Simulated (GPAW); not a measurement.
# Near-edge structure at the Si K edge of Si on a C site in Ta2C, part 2 of 3

What would an atomic-resolution core-loss or X-ray measurement see at and around this defect? System: Si on a C site in Ta2C.

GPAW 26.7.0; X-ray absorption from dipole matrix elements to empty bands, plane-wave PAW LDA.

So far. Step 3 (Ground state of the crystal): The mesh shows no gap, so the system is treated as a metal and the core electron is put at the Fermi level (neutral cell).

**5. Spectrum with XCH, Si atom 17**

The holes are 7.3 Å apart. In GPAW the data set carries the hole's charge, so charge=0 means a charged cell and charge=-1 a neutral one. The excited electron is kept in the cell, where it fills the lowest empty states and screens the hole. After the field has converged, empty bands are computed with the density fixed and the dipole matrix elements are summed.

The absorber has 2 Ta at 2.33 Å and 4 Ta at 2.36 Å (octahedral; the defect atom itself).

Contents of xas.py:

```python
import numpy as np
from ase import Atoms
from ase.parallel import parprint, paropen
from gpaw import GPAW, PW, FermiDirac, Mixer, MixerDif, setup_paths
from gpaw.test import gen
setup_paths.insert(0, '.')
gen('Si', name='fch1s', xcname='LDA', corehole=(1, 0, 1), write_xml=True)
from gpaw.mpi import world
world.barrier()

atoms = Atoms('Ta16SiC7',
    cell=[[-4.65885, 2.6897883, 4.9464],
     [4.65885, -2.6897883, 4.9464],
     [3.1059, 5.3795766, -4.9464]],
    scaled_positions=[[0.4185817, 0.5813752, 0.2480095],
     [0.9078389, 0.0897283, 0.2692893],
     [0.2884162, 0.9584887, 0.4947699],
     [0.7936463, 0.4637185, 0.5052302],
     [0.6385496, 0.8204392, 0.730711],
     [0.1705722, 0.3333657, 0.7519904],
     [0.0454703, 0.6875451, 0],
     [0.5425328, 0.2084513, 0],
     [0.3614504, 0.1795608, 0.269289],
     [0.8294278, 0.6666343, 0.2480096],
     [0.2063537, 0.5362815, 0.4947698],
     [0.7115838, 0.0415113, 0.5052301],
     [0.5814183, 0.4186248, 0.7519905],
     [0.0921611, 0.9102717, 0.7307107],
     [0.9545297, 0.3124549, 0],
     [0.4574672, 0.7915487, 0],
     [0, 0, 0],
     [0.5, 0.5, 0],
     [0.8731989, 0.3765747, 0.2511318],
     [0.3779328, 0.874557, 0.2511318],
     [0.2505008, 0.2505008, 0.5010008],
     [0.7494992, 0.7494992, 0.4989992],
     [0.6220672, 0.125443, 0.7488682],
     [0.1268011, 0.6234253, 0.7488682]],
    pbc=True)
atoms.calc = calc = GPAW(legacy_gpaw=True, mode=PW(400, force_complex_dtype=True), xc='LDA', setups={16: 'fch1s'},
    kpts={'size': (3, 3, 3), 'gamma': True}, occupations=FermiDirac(0.1),
    charge=-1, mixer=Mixer(0.1, 5, 50), maxiter=150,
    convergence={'density': 0.0001, 'eigenstates': 1e-6}, txt='scf.txt')
energy = atoms.get_potential_energy() + calc.get_reference_energy()
ef = calc.get_fermi_level()
out = dict(energy=energy, fermi=ef, forces=atoms.get_forces().tolist())
parprint(f'all-electron energy {energy:.4f} eV, Fermi level {ef:.4f} eV')
ev = np.array([[calc.get_eigenvalues(k, s) for k in range(len(calc.get_ibz_k_points()))] for s in range(calc.get_number_of_spins())])
out['homo'], out['lumo'], out['counts'] = ev[ev < ef].max(), ev[ev > ef].min(), sorted(set((ev < ef).sum((0, 2)).tolist()))
out['filled'] = (ev[:, 0] < ef).sum(1).tolist()

from ase.units import Ha
from gpaw.xas import dipole_matrix_elements
nb = int(calc.get_number_of_electrons() / 2) + 235
top, nb = nb, nb + 8 + nb // 12
nscf = calc.fixed_density(kpts={'size': (4, 4, 4), 'gamma': True}, nbands=nb,
    convergence={'bands': top, 'eigenstates': 5e-3}, maxiter=60, txt='nscf.txt')
cell = atoms.cell.array
ops = [cell.T @ U.T @ np.linalg.inv(cell.T) for U in nscf.wfs.kd.symmetry.op_scc]
E = np.arange(-6, 28, 0.1)
fwhm = np.interp(E, [4, 25], [0.9, 3.5])
Y, X, zero, highest = 0, 0, 1e9, 1e9
for spin in range(nscf.get_number_of_spins()):
    wfs = nscf.wfs
    mine = wfs.bd.get_slice()  # this rank's bands
    A = dipole_matrix_elements(wfs.setups[16])
    eps = np.zeros((wfs.kd.nibzkpts, nb))
    d = np.zeros((3, A.shape[1], wfs.kd.nibzkpts, nb), complex)
    for kpt in wfs.kpt_u:
        if kpt.s == spin and 16 in kpt.P_ani:
            eps[kpt.k, mine] = kpt.eps_n * Ha
            d[:, :, kpt.k, mine] = (kpt.weight * wfs.nspins / 2) ** 0.5 * np.inner(A, kpt.P_ani[16])
    world.sum(eps)
    world.sum(d)
    T = np.einsum('amkn,bmkn->abkn', d, d.conj()).real
    T = sum(np.einsum('ai,ijkn,bj->abkn', R, T, R) for R in ops) / len(ops)
    empty = eps > ef
    zero, highest = min(zero, eps[empty].min()), min(highest, eps[:, top - 1].min())
    lines = [(eps, T, empty)] if spin == 0 else lines + [(eps, T, empty)]
for eps, T, empty in lines:
    f = np.einsum('aakn->akn', T).reshape(3, -1)
    x = eps.ravel() - zero
    w = np.interp(x, E, fwhm) / 2.35482
    g = np.exp(-0.5 * ((E[:, None] - x) / w) ** 2) / (w * (2 * np.pi) ** 0.5)
    Y = Y + (f * empty.ravel()) @ g.T
    X = X + (f * ~empty.ravel()) @ g.T
out.update(E=E.round(2).tolist(), xas=Y.tolist(), xes=X.tolist(), zero=zero, valid=highest - zero, nk=len(eps), nb=nb)
for i in range(0, len(E), 10):
    parprint(f'{E[i]:7.2f}', *(f'{v:10.3e}' for v in Y[:, i]))
import json
with paropen('out.json', 'w') as f:
    json.dump(out, f)
```

Started as:

```
OMP_NUM_THREADS=1 mpirun -n 4 gpaw python xas.py
```

Numbers of over 12 decimals in the logs are rounded to 6 here.

Output:

```text
Input parameters:
  charge: -1
  convergence: {density: 0.0001,
                eigenstates: 1e-06}
  kpts: {gamma: True,
         size: (3, 3, 3)}
  maxiter: 150
  mixer: {backend: pulay,
          beta: 0.1,
          method: separate,
          nmaxold: 5,
          weight: 50}
  mode: {ecut: 400.0,
         force_complex_dtype: True,
         name: pw}
  occupations: {fixmagmom: False,
                name: fermi-dirac,
                width: 0.1}
  setups: {16: fch1s}

Initialize ...

[... PAW data sets ...]

Reference energy: -6795893.852778  # eV

Spin-paired calculation

[... convergence settings ...]
Symmetries present (total): 2
  [... symmetry matrices ...]

27 k-points: 3 x 3 x 3 Monkhorst-Pack grid
14 k-points in the irreducible part of the Brillouin zone
       k-points in crystal coordinates                weights
   0:     0.00000000    0.00000000    0.00000000          1/27
   1:     0.00000000    0.00000000    0.33333333          2/27
   2:     0.00000000    0.33333333   -0.33333333          2/27
   3:     0.00000000    0.33333333    0.00000000          2/27
   4:     0.00000000    0.33333333    0.33333333          2/27
   5:     0.33333333   -0.33333333   -0.33333333          2/27
   6:     0.33333333   -0.33333333    0.00000000          2/27
   7:     0.33333333   -0.33333333    0.33333333          2/27
   8:     0.33333333    0.00000000   -0.33333333          2/27
   9:     0.33333333    0.00000000    0.00000000          2/27
          ...
  13:     0.33333333    0.33333333    0.33333333          2/27

Wave functions: Plane wave expansion
  Cutoff energy: 400.000 eV
  Number of coefficients (min, max): 5981, 6028
  Pulay-stress correction: 0.000000 eV/Ang^3 (de/decut=0.000000)
  Using FFTW library
  Wavefunction extrapolation:
    Improved wavefunction reuse through dual PAW basis

Occupation numbers: Fermi-Dirac:
  width: 0.1000  # eV

Eigensolver
   Davidson(niter=2)

Densities:
  Coarse grid: 35*35*40 grid
  Fine grid: 70*70*80 grid
  Total Charge: 0.000000

Density mixing:
  Method: separate
  Backend: pulay
  Linear mixing parameter: 0.1
  old densities: 5
  Width of damping distribution: 1.1
  Damping of long wavelength oscillations: 50

[... Hamiltonian set-up ...]
Number of atoms: 24
Number of atomic orbitals: 240
Number of bands in calculation: 149
Number of valence electrons: 241
Bands to converge: occupied

... initialized

Initializing position-dependent things.

Density initialized from atomic densities
Creating initial wave functions:
  149 bands from LCAO basis set

         Ta      Ta
              C      C
           Ta     TTa    Ta
                C      C
            Ta Ta   TaTa    Ta
                   C  Ta
                 Ta     Ta      Ta
                     C       C
                         Ta
                Si

Atomic positions and initial magnetic moments

Positions:
   0 Ta     1.528723    0.896306    3.719433    ( 0.0000,  0.0000,  0.0000)
   1 Ta    -2.975069    3.649207    3.602354    ( 0.0000,  0.0000,  0.0000)
   2 Ta     4.658473    0.859299    3.720361    ( 0.0000,  0.0000,  0.0000)
   3 Ta     0.032110    3.605360    3.720359    ( 0.0000,  0.0000,  0.0000)
   4 Ta     3.116912    3.441671    3.602353    ( 0.0000,  0.0000,  0.0000)
   5 Ta     3.094037    3.607510   -1.226967    ( 0.0000,  0.0000,  0.0000)
   6 Ta     2.991330   -1.727045    3.625787    ( 0.0000,  0.0000,  0.0000)
[...]
21 C      1.549842    2.684404    4.946396    ( 0.0000,  0.0000,  0.0000)
  22 C      0.012212    5.364408   -0.006717    ( 0.0000,  0.0000,  0.0000)
  23 C      4.639607    2.692780    0.006718    ( 0.0000,  0.0000,  0.0000)

Unit cell:
           periodic     x           y           z      points  spacing
  1. axis:    yes   -4.658850    2.689788    4.946400    35     0.1795
  2. axis:    yes    4.658850   -2.689788    4.946400    35     0.1795
  3. axis:    yes    3.105900    5.379577   -4.946400    40     0.1553

  Lengths:   7.307990   7.307990   7.940613
  Angles:  114.937232 114.937232  94.804320

Effective grid spacing dv^(1/3) = 0.1890

iter:   1  -296.997139
iter:   2  -283.722317   -0.57  -1.05
iter:   3  -275.874250   -0.07  -1.17
iter:   4  -275.478673   -0.90  -1.43
iter:   5  -275.257258   -1.53  -1.54
iter:   6  -275.352004   -1.58  -1.70
iter:   7  -275.534244   -1.98  -2.13
iter:   8  -275.305747   -2.12  -2.10
iter:   9  -275.305373   -2.52  -2.64
iter:  10  -275.302307c  -3.39  -2.83
iter:  11  -275.298868c  -3.76  -2.92
iter:  12  -275.298457c  -4.05  -3.20
iter:  13  -275.298083c  -4.92  -3.46
iter:  14  -275.298097c  -5.25  -3.67
iter:  15  -275.298076c  -6.22c -3.82
iter:  16  -275.298066c  -6.16c -3.92
iter:  17  -275.298079c  -6.65c -4.14c

Converged after 17 iterations.

Dipole moment: (0.000000, 0.000000, -0.000000) |e|*Ang

Energy contributions relative to reference atoms: (reference = -6795893.852778)

Kinetic:       +277.038500
Potential:     -285.236872
External:        +0.000000
XC:            -262.379732
Entropy (-ST):   -0.234832
Local:           -4.602559
SIC:             +0.000000
--------------------------
Free energy:   -275.415496
Extrapolated:  -275.298079

Showing only first 2 kpts
 Kpt  Band  Eigenvalues  Occupancy
  0   118     12.15829    1.83899
  0   119     12.56830    0.31828
  0   120     12.57684    0.29608
  0   121     12.67856    0.11825

  1   118     11.64867    1.99893
  1   119     12.30090    1.46581
  1   120     12.73676    0.06784
[...]
Fermi level: 12.40184

No gap
No difference between direct/indirect transitions

Forces in eV/Ang:
  0 Ta    0.02338    0.02982    0.07922
  1 Ta   -0.30790   -0.14110    0.33844
  2 Ta    0.02745    0.10681    0.08626
  3 Ta   -0.07877   -0.07718    0.08627
  4 Ta   -0.03176    0.33719    0.33842
  5 Ta   -0.01413   -0.03516    0.07924
  6 Ta    0.25140   -0.14514    0.36470
[...]
21 C     0.03325    0.05760   -0.00001
 22 C     0.00817   -0.02305   -0.02045
 23 C    -0.02405   -0.00444    0.02047
Scalar-relativistic atomic LDA calculation for Si (Silicon, Z=14)
Core hole in 1s state (1s occupation: 1.0)
450 radial gridpoints.
|------------------------------------------------|
|------------------------------------------------|
[... the atom generator's iteration count ...]

Energy contributions:
-------------------------
Kinetic:     +220.780583
XC:           -16.024777
Potential:   -425.439960
-------------------------
Total:       -220.684154

state      eigenvalue         ekin         rmax
-----------------------------------------------
1s^1.0 :   -70.908741    95.421565        0.072
2s^2.0 :    -6.456485    14.802915        0.434
2p^6.0 :    -4.992185    14.606350        0.356
3s^2.0 :    -0.832237     2.282916        1.576
3p^2.0 :    -0.531202     1.774628        1.742
-----------------------------------------------
(units: Bohr and Hartree)

Generating PAW setup
Kinetic energy of the core from tauc = 213.098295
Cutoffs:
rc(s)=2.000
rc(p)=2.000
rc(d)=2.000
rc(vbar)=1.800
rc(comp)=2.000
rc(nct)=2.000

Kinetic energy of the core states: 212.665494
Charge: 1.0
Core electrons: 9.0
Valence electrons: 4.0
Pseudo-core charge: 0.076274
Shape function alpha=2.500
Pseudo-electron charge 4.459138
state    eigenvalue         norm
--------------------------------
3s(2) :    -0.832237     1.189334
*s    :     0.167763
3p(2) :    -0.531202     1.002098
*p    :     0.468798
*d    :     0.000000
--------------------------------

Diagonalizing with gridspacing h=0.050

state   all-electron     PAW
-------------------------------
3s:      -0.832237    -0.832487
3p:      -0.531202    -0.531501
*d:                   -0.147046
*f:                   -0.019078
-------------------------------
all-electron energy -6796169.1509 eV, Fermi level 12.4018 eV
[...]
25.00  2.392e-06  2.358e-06  4.485e-06
  26.00  2.343e-06  2.372e-06  4.815e-06
  27.00  2.378e-06  2.429e-06  4.942e-06
```

It took 7.2 min on 4 MPI ranks of Intel Xeon 6975P-C (Granite Rapids), shared host; peak memory 1.1 GiB.

The Si K spectrum, Si atom 17, excited-electron core hole (neutral cell) (energy from the lowest empty level; intensity scaled to a mean of 1 over the first 20 eV):

```csv
E (eV),isotropic,ε ∥ x,ε ∥ y,ε ∥ z
-2.0,0.00,0.00,0.00,0.00
-1.0,0.00,0.00,0.00,0.00
0.0,0.19,0.23,0.20,0.12
1.0,0.53,0.65,0.57,0.38
2.0,0.93,0.97,1.01,0.80
3.0,0.90,0.90,0.89,0.89
4.0,0.67,0.64,0.63,0.74
5.0,0.74,0.63,0.72,0.86
6.0,0.84,0.79,0.78,0.96
7.0,0.78,0.86,0.83,0.64
8.0,0.86,0.96,1.02,0.59
9.0,1.10,1.10,1.25,0.97
10.0,0.98,0.82,0.87,1.27
11.0,1.00,0.72,0.67,1.60
12.0,1.32,1.02,0.91,2.03
13.0,1.61,1.52,1.43,1.88
14.0,1.45,1.63,1.61,1.12
15.0,1.28,1.58,1.58,0.68
16.0,1.21,1.49,1.50,0.66
17.0,1.13,1.29,1.33,0.76
18.0,1.06,1.16,1.18,0.85
19.0,0.99,1.04,1.04,0.89
20.0,0.84,0.87,0.87,0.79
21.0,0.69,0.72,0.73,0.64
22.0,0.62,0.63,0.63,0.60
23.0,0.59,0.56,0.54,0.68
24.0,0.59,0.50,0.48,0.79
25.0,0.60,0.47,0.46,0.88
26.0,0.62,0.46,0.46,0.94
27.0,0.64,0.47,0.48,0.97
```

Main maxima below 24 eV (height): 2.4 eV (0.98), 6.2 eV (0.85), 9.1 eV (1.11) and 13.1 eV (1.61). A K edge sees empty p states on the absorber.

The total-energy difference is 1841.49 eV. One term is added: -14.86 eV, since the hole is spin-paired here and a spin-polarised one costs that much less in the free atom (computed apart). The photon energy is then 1826.63 eV. The tabulated edge of the element is 1839 eV. The functional leaves an error in such absolute values: in the free atom LDA prices this hole 7.8 eV below PBE (computed apart), and PBE is itself good to a few eV.

**6. Cell without a hole, the energy reference**

The absorbing element, whose data set is made anew, changes for the next run, so it gets a reference energy of its own.

Contents of scf.py:

```python
import numpy as np
from ase import Atoms
from ase.parallel import parprint, paropen
from gpaw import GPAW, PW, FermiDirac, Mixer, MixerDif, setup_paths
from gpaw.test import gen
setup_paths.insert(0, '.')
gen('C', name='nch1s', xcname='LDA', corehole=(1, 0, 0), write_xml=True)
from gpaw.mpi import world
world.barrier()

atoms = Atoms('Ta16SiC7',
    cell=[[-4.65885, 2.6897883, 4.9464],
     [4.65885, -2.6897883, 4.9464],
     [3.1059, 5.3795766, -4.9464]],
    scaled_positions=[[0.4185817, 0.5813752, 0.2480095],
     [0.9078389, 0.0897283, 0.2692893],
     [0.2884162, 0.9584887, 0.4947699],
     [0.7936463, 0.4637185, 0.5052302],
     [0.6385496, 0.8204392, 0.730711],
     [0.1705722, 0.3333657, 0.7519904],
     [0.0454703, 0.6875451, 0],
     [0.5425328, 0.2084513, 0],
     [0.3614504, 0.1795608, 0.269289],
     [0.8294278, 0.6666343, 0.2480096],
     [0.2063537, 0.5362815, 0.4947698],
     [0.7115838, 0.0415113, 0.5052301],
     [0.5814183, 0.4186248, 0.7519905],
     [0.0921611, 0.9102717, 0.7307107],
     [0.9545297, 0.3124549, 0],
     [0.4574672, 0.7915487, 0],
     [0, 0, 0],
     [0.5, 0.5, 0],
     [0.8731989, 0.3765747, 0.2511318],
     [0.3779328, 0.874557, 0.2511318],
     [0.2505008, 0.2505008, 0.5010008],
     [0.7494992, 0.7494992, 0.4989992],
     [0.6220672, 0.125443, 0.7488682],
     [0.1268011, 0.6234253, 0.7488682]],
    pbc=True)
atoms.calc = calc = GPAW(legacy_gpaw=True, mode=PW(400, force_complex_dtype=True), xc='LDA', setups={19: 'nch1s'},
    kpts={'size': (3, 3, 3), 'gamma': True}, occupations=FermiDirac(0.1),
    charge=0, mixer=Mixer(0.1, 5, 50), maxiter=150,
    convergence={'density': 0.0001, 'eigenstates': 1e-6}, txt='scf.txt')
energy = atoms.get_potential_energy() + calc.get_reference_energy()
ef = calc.get_fermi_level()
out = dict(energy=energy, fermi=ef, forces=atoms.get_forces().tolist())
parprint(f'all-electron energy {energy:.4f} eV, Fermi level {ef:.4f} eV')
ev = np.array([[calc.get_eigenvalues(k, s) for k in range(len(calc.get_ibz_k_points()))] for s in range(calc.get_number_of_spins())])
out['homo'], out['lumo'], out['counts'] = ev[ev < ef].max(), ev[ev > ef].min(), sorted(set((ev < ef).sum((0, 2)).tolist()))
out['filled'] = (ev[:, 0] < ef).sum(1).tolist()
import json
with paropen('out.json', 'w') as f:
    json.dump(out, f)
```

Started as:

```
OMP_NUM_THREADS=1 mpirun -n 4 gpaw python scf.py
```

Output:

```text
Input parameters:
  convergence: {density: 0.0001,
                eigenstates: 1e-06}
  kpts: {gamma: True,
         size: (3, 3, 3)}
  maxiter: 150
  mixer: {backend: pulay,
          beta: 0.1,
          method: separate,
          nmaxold: 5,
          weight: 50}
  mode: {ecut: 400.0,
         force_complex_dtype: True,
         name: pw}
  occupations: {fixmagmom: False,
                name: fermi-dirac,
[...]
2s(2) :    -0.501207     1.045313
*s    :     0.498793
2p(2) :    -0.198967     0.954320
*p    :     0.801033
*d    :     0.000000
--------------------------------

Diagonalizing with gridspacing h=0.050

state   all-electron     PAW
-------------------------------
2s:      -0.501207    -0.501829
2p:      -0.198967    -0.199729
*d:                    0.045938
*f:                    0.074849
-------------------------------
all-electron energy -6798010.6392 eV, Fermi level 12.2409 eV
[key lines of the parts left out:]
Converged after 17 iterations.
Dipole moment: (0.000000, -0.000000, 0.000000) |e|*Ang
Free energy:   -263.312680
Fermi level: 12.24088
```

It took 97 s on 4 MPI ranks; peak memory 0.51 GiB.

Reference energy: -6798010.639 eV with the cores included.

(Part 2 of 3 ends here.)

[Banner, clock and machine lines of the logs are left out without a mark of their own.]

[Logs are printed without paths, hosts, clocks, repeated set-up lines and the standing remarks that a program may print on its own settings, such as how far it seeks lower states.]

[Hosts, paths, dates, database ids (printed as entryN), source tags and the programs' standing remarks are cut or masked in the printed files.]

[Lists of maxima count a maximum above −3 eV only where it reaches 4 % of the highest in the window and stands out from its surroundings by 2 % of it (1.5 % where it reaches 55 %); shoulders and weaker maxima are passed over, and of the rest the first, up to two pre-edge ones and the few strongest are named.]
